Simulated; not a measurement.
**How the geometry moves the gap of NaI (Fm-3m)**

How far does the choice of cell move the gap? The case is NaI (Fm-3m).

Main program and level: unnamed code; PBE, HSE06 and G0W0, plane waves, PAW.

**1. Set-up**

It takes space group Fm-3m (No. 225, cubic). The conventional cell has a = 6.473 Å, b = 6.473 Å, c = 6.473 Å, α = 90.00°, β = 90.00°, γ = 90.00°. Nearest to Na lie 6 I at 3.24 Å. I has 6 Na at 3.24 Å nearest. Farther neighbours and most contacts between anions are not listed.

Structure file:

```cif
data_structure
_symmetry_space_group_name_H-M 'Fm-3m'
_symmetry_Int_Tables_number 225
_cell_length_a 6.4728
_cell_length_b 6.4728
_cell_length_c 6.4728
_cell_angle_alpha 90.000
_cell_angle_beta 90.000
_cell_angle_gamma 90.000
_cell_volume 271.19
loop_
_atom_site_label
_atom_site_type_symbol
_atom_site_symmetry_multiplicity
_atom_site_Wyckoff_symbol
_atom_site_fract_x
_atom_site_fract_y
_atom_site_fract_z
_atom_site_occupancy
Na1 Na 4 a 0.00000 0.00000 0.00000 1
I1 I 4 b 0.50000 0.00000 0.00000 1
```

The cell and positions come from the Crystallography Open Database and are kept as given unless a step says otherwise. Spin-orbit coupling is left out unless a step names it. The default PAW set here is soft_2. Its files were made with PBE.

**2. PBE bands at the given cell**

Levels along a band path, at the cheap level, show where the edges lie and whether the meshes to come will hold them.

This step: DFT, PBE, plane waves, PAW.

Contents of input.yaml:

```yaml
crystal:
  lattice:
    - [0.0, 3.2364, 3.2364]
    - [3.2364, 0.0, 3.2364]
    - [3.2364, 3.2364, 0.0]
  atoms:
    - { symbol: Na, position: [0.0, 0.0, 0.0] }
    - { symbol: I, position: [0.5, 0.5, 0.5] }
kpoints:
  mp_grid: { grid: [6, 6, 6] }
  band_path:
    path:
      - [[0.0, 0.0, 0.0], [0.5, 0.0, 0.5], [0.625, 0.25, 0.625]]
      - [[0.375, 0.375, 0.75], [0.0, 0.0, 0.0], [0.5, 0.5, 0.5], [0.5, 0.25, 0.75], [0.5, 0.0, 0.5]]
    npoints: 10
hamiltonian:
  xc: pbe
scf:
  occupations: { method: fermi_dirac, width: 0.02 }
  n_extra_bands: 4
output:
  eigenvalues: true
  write_density: true
  write_potential: true
  elf: true
  volumetric_format: npy
```

Command:

```
> dft run input.yaml --threads 3 --pin off --max-ram 92160MiB --backend cuda --events-out ev --progress --plain --runs-dir out --devices 1 --max-vram 13GiB
```

Numbers of over 12 decimals in the logs are rounded to 6 here.

The program printed:

```text
scf.n_extra_bands = 4 over 13 filled bands (N_el = 26.0): the run solves 17 bands
GPUs: using 1 of 1 available (devices: 1).
Engine: dft, x86_64-unknown-linux-gnu
Pseudopotentials: kind: paw
Pseudopotential: Na, paw, valence charge 9, recommended cutoff 420 eV (normal), Na.paw
Pseudopotential: I, paw, valence charge 17, recommended cutoff 420 eV (normal), I.paw
Functional definition: PBE
  parameter kappa = 0.804
  parameter beta = 0.066725
  exchange = pbe_x(kappa = kappa, mu = beta*pi^2/3)
  correlation = pbe_c(beta = beta)
device memory: the entry about to start is reckoned to put 0.8 GiB on a device that reports 44.4 GiB free (of which the cap on the GPU budget leaves the run 13.0 GiB)
GPU FFT provider: cuFFT
GPU libraries: cuBLAS 13.8.2, cuFFT 12.4.0, cuSOLVER 12.3.4
Crystal: 2 atoms, lattice volume = 67.798 Å³
Basis set: ecut = 420 eV, 1363 PW (Γ)
Bands: 17, of which v1, the nominal top of the filled ones, is band 13 counted from 1 (12 counted from 0)
Symmetry: 48 space group operations
Space group: Fm-3m (ITA 225), of the structure as read, at distance tolerance 4.1e-5 Å
k-points: 16 of 216
Non-local potential: Na, projectors of the file, l = 0: 3, l = 1: 2, l = 2: 1
Non-local potential: I, projectors of the file, l = 0: 2, l = 1: 2, l = 2: 2, l = 3: 2
PAW form: soft (Blöchl's): semilocal exchange-correlation on the pseudo side does not see the compensation charge
PAW one-centre angular grid: Na, 110 points (default); XC on 64 Gauss nodes
PAW one-centre angular grid: I, 590 points (default); XC on 64 Gauss nodes
Initial density: superposition of atomic densities (neutral atoms: chi_scale 0, normalization atom), corrected by the library's trained network
Initial wavefunctions: pseudopotential atomic-orbital guess
GPU buffer pool allocated for 32768 grid points (all kernels)
GPU transforms: local potential and band sums: pruned to the plane-wave sphere, on 30×32×32
Functional: x = pbe(κ = 0.804, μ = 0.219515), c = pbe(β = 0.066725)
SCF iter   1: F=—  HF=-9001.882545 eV  |F-HF|=—  |Δ(HF+E_count)|=         —  Δρ=5.29e-4  dr2=3.99e-4  ethr=1.77e-3  ⟨swp⟩=6.3  Hψ=1478  notcnv=0
preconditioner: auto → none  [insulator: Δε(μ)=3.642 eV  Ē_g=10.593 eV  σ=0.020 eV  W_gap=1.00  n_scr=14 (ndim 8)  ℏωp=12.8 eV  f_vac=0.068  D(μ)=0.00/eV (n_scr^D=0)  ε∞_Penn≈2.4]
SCF iter   2: F=—  HF=-9001.882811 eV  |F-HF|=—  |Δ(HF+E_count)|=   2.66e-4  Δρ=7.78e-4  dr2=9.77e-4  ethr=1.53e-6  ⟨swp⟩=3.1  Hψ=734  notcnv=0
SCF iter   3: F=—  HF=-9001.882604 eV  |F-HF|=—  |Δ(HF+E_count)|=   2.07e-4  Δρ=4.74e-4  dr2=3.61e-4  ethr=1.53e-6  ⟨swp⟩=2.1  Hψ=337  notcnv=0
SCF iter   4: F=—  HF=-9001.882546 eV  |F-HF|=—  |Δ(HF+E_count)|=   5.81e-5  Δρ=1.69e-4  dr2=4.38e-5  ethr=1.39e-6  ⟨swp⟩=2.0  Hψ=333  notcnv=0
SCF iter   5: F=—  HF=-9001.882579 eV  |F-HF|=—  |Δ(HF+E_count)|=   3.33e-5  Δρ=3.21e-5  dr2=1.60e-6  ethr=1.69e-7  ⟨swp⟩=2.6  Hψ=446  notcnv=0
SCF iter   6: F=—  HF=-9001.882578 eV  |F-HF|=—  |Δ(HF+E_count)|=   6.01e-7  Δρ=1.21e-5  dr2=2.06e-7  ethr=6.14e-9  ⟨swp⟩=2.3  Hψ=382  notcnv=0
SCF iter   7: F=-9001.882578 eV  HF=-9001.882578 eV  |F-HF|=5.99e-8  |Δ(HF+E_count)|=   5.19e-8  Δρ=7.06e-6  dr2=7.83e-8  ethr=3.85e-10  ⟨swp⟩=3.2  Hψ=957  notcnv=0
SCF 1 converged in 7 iterations: F = -9001.882578 eV  dr2 = 7.83e-8
[...]
device memory: the entry about to start is reckoned to put 1.2 GiB on a device that reports 44.5 GiB free (of which the cap on the GPU budget leaves the run 13.0 GiB)
NSCF: frozen V_eff on 62 k-points, pencils in batches of 32, up to order 76
SCF converged after 7 iterations
Free energy (F): -9001.882578 eV
Harris-Foulkes:  -9001.882578 eV  (|F-HF|=5.99e-8)
Internal energy: -9001.882578 eV  (E = F + TS)
E sigma→0 (E₀):  -9001.882578 eV
Fermi energy:    4.867444 eV
--- Per-component energies (eV) ---
  E_band       = -614.430601
  E_kinetic    = 309.814989
  E_local      = -3350.242028  (includes V_loc(G=0)·N_el)
  E_nonlocal   = 24.969767
  E_hartree    = 1519.080566
  E_xc         = -167.305979
  E_vxc        = -179.044775  (∫ρ·V_xc dr)
  E_paw        = -5080.349735  (= ΣΔE_a)
  E_vpaw       = -458.074464  (= ΣTr[D̂ρ^β])
  E_aug_tail   = -0.000041  (compensation charges beyond the density's cutoff)
  E_ewald      = -2257.850118
  E_smearing   = -0.000000  (= −TS)
  E_closure    = 0.000000  (closes the sum)
  Σ components = -9001.882578   (vs F -9001.882578, Δ=0.00e0)
--- Band table (eV; the first three rows and the last of 16) ---
  k-point 0: bands = [... 9 lower, -7.9836, 3.0331, 3.0331, 3.0331, 6.6773, 10.9945, 10.9945, 10.9945]
  k-point 1: bands = [... 9 lower, -7.9100, 2.3012, 2.9581, 2.9581, 7.4881, 10.5009, 11.1836, 11.1836]
  k-point 2: bands = [... 9 lower, -7.7541, 1.2739, 2.8181, 2.8181, 8.1409, 10.7585, 10.7585, 11.0380]
  k-point 15: bands = [... 9 lower, -7.5879, 1.3663, 1.9303, 2.1473, 8.3967, 9.5480, 11.6148, 11.6742]
```

Elapsed: 3 s, on 1 × NVIDIA H100 80GB HBM3 (shared by 6 runs) with 3 threads of AMD EPYC 7R13 (Zen 3), shared host; peak memory 0.93 GiB.

Numbers from this step:

```yaml
filled_bands: 13
gap: 3.644 eV
valence_top_at: Γ
conduction_bottom_at: Γ
least_direct_gap: 3.644 eV
```

The gap is direct, at Γ.

**3. The relaxed cell**

Cell and ions were relaxed with PBE; that run is not shown. It left this cell:

It takes space group Fm-3m (No. 225, cubic). Conventional cell: a = 6.528 Å, b = 6.528 Å, c = 6.528 Å, α = 90.00°, β = 90.00°, γ = 90.00°. Nearest to Na lie 6 I at 3.26 Å. Nearest to I lie 6 Na at 3.26 Å. Farther neighbours and most contacts between anions are not listed.

**4. PBE at the relaxed cell**

The cell differs from the one that the last finished run ended in (a 4.577 → 4.616 Å, b 4.577 → 4.616 Å, c 4.577 → 4.616 Å).

input.yaml, the sections that differ from step 2:

```yaml
crystal:
  lattice:
    - [0.0, 3.2640962164, 3.2640962164]
    - [3.2640962164, 0.0, 3.2640962164]
    - [3.2640962164, 3.2640962164, 0.0]
  atoms:
    - { symbol: Na, position: [0.0, 0.0, 0.0] }
    - { symbol: I, position: [0.5, 0.5, 0.5] }
output:
  eigenvalues: true
# kpoints, hamiltonian, scf: as in step 2
```

The program printed:

```text
[...]
GPUs: using 1 of 1 available (devices: 1).
[...]
GPU FFT provider: cuFFT
GPU libraries: cuBLAS 13.8.2, cuFFT 12.4.0, cuSOLVER 12.3.4
Crystal: 2 atoms, lattice volume = 69.553 Å³
Basis set: ecut = 420 eV, 1363 PW (Γ)
Bands: 17, of which v1, the nominal top of the filled ones, is band 13 counted from 1 (12 counted from 0)
Symmetry: 48 space group operations
[...]
k-points: 16 of 216
[...]
Fermi energy:    4.604017 eV
[...]
--- Band table (eV; the first three rows and the last of 16) ---
  k-point 0: bands = [... 9 lower, -8.1502, 2.8027, 2.8027, 2.8027, 6.3802, 10.7615, 10.7615, 10.7615]
  k-point 1: bands = [... 9 lower, -8.0819, 2.1010, 2.7319, 2.7319, 7.1766, 10.2586, 10.9385, 10.9385]
  k-point 2: bands = [... 9 lower, -7.9378, 1.1150, 2.5995, 2.5995, 7.8773, 10.5030, 10.5030, 10.6850]
  k-point 15: bands = [... 9 lower, -7.7840, 1.2092, 1.7507, 1.9576, 8.1208, 9.3240, 11.3011, 11.3613]
[key lines of the parts left out:]
SCF converged after 7 iterations
Free energy (F): -9001.884872 eV
```

The job ended after 8.4 s (1 × NVIDIA H100 80GB HBM3 (shared by 6 runs) with 3 threads; peak memory 0.92 GiB; 2.7 s of CPU time).

This step gave:

| Item | Value |
| --- | --- |
| gap | 3.578 eV |
| valence top at | Γ |
| conduction bottom at | Γ |
| least direct gap | 3.578 eV |

The gap is direct, at Γ.

**5. HSE06 at the relaxed cell**

The screened hybrid is the usual rung above semilocal functionals: a quarter of exact exchange, cut off beyond a few ångström.

This step: DFT, HSE06, plane waves, PAW.

input.yaml, the sections that differ from step 4:

```yaml
kpoints:
  mp_grid: { grid: [4, 4, 4] }
  band_path:
    path:
      - [0.0, 0.0, 0.0]
      - [0.5, 0.0, 0.5]
      - [0.625, 0.25, 0.625]
      - [0.375, 0.375, 0.75]
      - [0.5, 0.5, 0.5]
      - [0.5, 0.25, 0.75]
    npoints: 1
hamiltonian:
  xc: hse06
scf:
  occupations: { method: fixed }
  n_extra_bands: 4
# crystal, output: as in step 4
```

The program printed:

```text
[...]
GPUs: using 1 of 1 available (devices: 1).
[...]
davidson cushion auto → on  (no smearing: the cushion is to keep the highest requested band from converging to the state above it; pin scf.eigensolver.cushion to override)
[...]
GPU FFT provider: cuFFT
GPU libraries: cuBLAS 13.8.2, cuFFT 12.4.0, cuSOLVER 12.3.4
Crystal: 2 atoms, lattice volume = 69.553 Å³
Basis set: ecut = 420 eV, 1363 PW (Γ)
[...]
Internal energy: -9006.879153 eV  (E = F + TS)
E sigma→0 (E₀):  -9006.879153 eV
Fermi energy:    2.105293 eV
[...]
--- Band table (eV; the first three rows and the last of 8) ---
  k-point 0: bands = [... 9 lower, -9.7720, 2.1053, 2.1053, 2.1053, 6.7085, 11.1197, 11.1197, 11.1197]
  k-point 1: bands = [... 9 lower, -9.6128, 0.8102, 1.9558, 1.9558, 7.9961, 10.6389, 11.1623, 11.1623]
  k-point 2: bands = [... 9 lower, -9.4404, -0.1275, 1.8175, 1.8175, 8.1675, 10.6229, 10.6229, 11.9387]
  k-point 7: bands = [... 9 lower, -9.3474, 0.6643, 0.6643, 1.1708, 8.9570, 10.6022, 10.6022, 11.1001]
[key lines of the parts left out:]
Free energy (F): -9006.879153 eV
```

It took 14 s on 1 × NVIDIA H100 80GB HBM3 (shared by 6 runs) with 3 threads; peak memory 1.1 GiB; 10 s of CPU time.

Numbers from this step:

- gap: 4.603 eV
- valence top at: Γ
- conduction bottom at: Γ
- least direct gap: 4.603 eV

The gap stands +1.03 eV against PBE.

**6. G0W0 at the relaxed cell**

G0W0 replaces the xc potential by the self-energy, built once from these orbitals. Only a window of levels is corrected, while the sums run over the empty bands that the input names.

This step: G0W0 on PBE, plane waves, PAW.

Contents of input.yaml:

```yaml
crystal:
  lattice:
    - [0.0, 3.2640962164, 3.2640962164]
    - [3.2640962164, 0.0, 3.2640962164]
    - [3.2640962164, 3.2640962164, 0.0]
  atoms:
    - { symbol: Na, position: [0.0, 0.0, 0.0] }
    - { symbol: I, position: [0.5, 0.5, 0.5] }
kpoints:
  mp_grid: { grid: [4, 4, 4] }
hamiltonian:
  xc: pbe
scf:
  occupations: { method: fixed }
gw:
  n_empty_bands: 207
  ecut_chi: 120
  qp_bands: [v2, c2]
  qp_kpoints: band_edges
  screening: { model: contour_deformation }
```

The program printed:

```text
GPUs: using 1 of 1 available (devices: 1).
[...]
GPU FFT provider: cuFFT
GPU libraries: cuBLAS 13.8.2, cuFFT 12.4.0, cuSOLVER 12.3.4
Crystal: 2 atoms, lattice volume = 69.553 Å³
Basis set: ecut = 420 eV, 1363 PW (Γ)
Bands: 17, of which v1, the nominal top of the filled ones, is band 13 counted from 1 (12 counted from 0)
Symmetry: 48 space group operations
[...]
k-points: 8 of 64
[...]
1    15     10.2689    -4.6934    -3.5992    -8.8689  0.8089    10.8506    10.8452  root
[...]
6    12      2.0976   -16.7899     1.8003   -13.4585  0.7841     0.5247     0.5664  root
     6    13      2.0976   -16.7899     1.8003   -13.4585  0.7841     0.5247     0.5664  root
     6    14      7.2839    -4.4094    -3.2053    -8.2363  0.8292     7.9099     7.9055  root
     6    15      8.4174    -3.2606    -3.1421    -6.8018  0.8281     8.8184     8.8165  root
[key lines of the parts left out:]
SCF converged after 8 iterations
Free energy (F): -9001.879868 eV
Fermi energy:    2.807609 eV
```

Wall time 12 s (1 × NVIDIA H100 80GB HBM3 (shared by 6 runs) with 3 threads); peak memory 1.1 GiB; 6.8 s of CPU time.

Numbers from this step:

* bands summed: 220
* RPA ε∞ on this mesh (eigenvalues): 3.158, 3.158, 3.158
* plane waves in the screening matrix: 181
* G0W0 gap on the mesh: 5.536 eV
* k of the valence top: 0, 0, 0
* k of the conduction bottom: 0, 0, 0
* starting gap on the mesh: 3.575 eV
* least direct G0W0 gap on the computed points: 5.536 eV

The gap on the mesh goes from 3.58 eV to 5.54 eV, a correction of +1.96 eV. Between the two edge states, bare exchange in place of the xc potential would open the gap by 6.78 eV, and correlation takes back 4.82 eV.

**7. G0W0 at the given cell**

input.yaml, the sections that differ from step 6:

```yaml
crystal:
  lattice:
    - [0.0, 3.2364, 3.2364]
    - [3.2364, 0.0, 3.2364]
    - [3.2364, 3.2364, 0.0]
  atoms:
    - { symbol: Na, position: [0.0, 0.0, 0.0] }
    - { symbol: I, position: [0.5, 0.5, 0.5] }
gw:
  n_empty_bands: 202
  ecut_chi: 120
  qp_bands: [v2, c2]
  qp_kpoints: band_edges
  screening: { model: contour_deformation }
# kpoints, hamiltonian, scf: as in step 6
```

The program printed:

```text
GPUs: using 1 of 1 available (devices: 1).
[...]
GPU FFT provider: cuFFT
GPU libraries: cuBLAS 13.8.2, cuFFT 12.4.0, cuSOLVER 12.3.4
Crystal: 2 atoms, lattice volume = 67.798 Å³
Basis set: ecut = 420 eV, 1363 PW (Γ)
Bands: 17, of which v1, the nominal top of the filled ones, is band 13 counted from 1 (12 counted from 0)
Symmetry: 48 space group operations
[...]
k-points: 8 of 64
[...]
1    15     10.5540    -4.8221    -3.6440    -9.0453  0.8091    11.1385    11.1332  root
[...]
6    12      2.2948   -16.8329     1.8093   -13.4981  0.7853     0.7297     0.7693  root
     6    13      2.2948   -16.8329     1.8093   -13.4981  0.7853     0.7297     0.7693  root
     6    14      7.5352    -4.5127    -3.2362    -8.3657  0.8294     8.1563     8.1520  root
     6    15      8.6040    -3.3381    -3.1690    -6.9037  0.8284     9.0024     9.0006  root
[key lines of the parts left out:]
SCF converged after 8 iterations
Free energy (F): -9001.877046 eV
Fermi energy:    3.038382 eV
```

Elapsed: 12 s, on 1 × NVIDIA H100 80GB HBM3 (shared by 6 runs) with 3 threads; peak memory 1.1 GiB.

Numbers from this step:

```
bands summed                                 : 215
RPA ε∞ on this mesh (eigenvalues)            : 3.208, 3.208, 3.208
plane waves in the screening matrix          : 181
G0W0 gap on the mesh                         : 5.596 eV
k of the valence top                         : 0, 0, 0
k of the conduction bottom                   : 0, 0, 0
starting gap on the mesh                     : 3.642 eV
least direct G0W0 gap on the computed points : 5.596 eV
```

The gap on the mesh goes from 3.64 eV to 5.60 eV, a correction of +1.95 eV. Between the two edge states, bare exchange in place of the xc potential would open the gap by 6.82 eV, and correlation takes back 4.86 eV.

**8. Together**

G0W0 rows are gaps on the mesh, lowered by the amount that the mesh misses the start's edges, a rough step that assumes the same correction there.

| level | given cell (eV) | relaxed cell (eV) | change (eV) |
| --- | --- | --- | --- |
| PBE | 3.64 | 3.58 | −0.07 |
| HSE06 | - | 4.60 | - |
| G0W0@PBE | 5.60 | 5.54 | −0.06 |

**9. Results**

```yaml
volume_change: +2.6 %
pbe_given_cell: 3.64 eV
pbe_relaxed_cell: 3.58 eV
hse06_relaxed_cell: 4.60 eV
g0w0_pbe_relaxed_cell: 5.54 eV
g0w0_pbe_given_cell: 5.60 eV
known_limits: not at the basis limit; no spin-orbit coupling
```

Relaxation changes the volume by +2.6 % and the gap by −0.07 eV (PBE) and −0.06 eV (G0W0@PBE). Bands and cutoff are finite, so the gap is not at the basis limit. The miss can reach some tenths of an eV and take either sign; the mesh is an error of its own. The many-body steps are scalar-relativistic: spin-orbit coupling is not in them.

[Paths, hosts, dates, memory and timing lines, banners, echoed tables and standing remarks are left out of the program output.]

[Logs are printed without paths, hosts, clocks, repeated set-up lines and the standing remarks that a program may print on its own settings, such as how far it seeks lower states.]

[Runs of the session that timed out or met a known fault of the program may be left out.]

[Cells called generated may have been cut or substituted from an entry of the Crystallography Open Database or the Materials Project.]

[Hosts, paths, dates, database ids (printed as entryN), source tags and the programs' standing remarks are cut or masked in the printed files.]
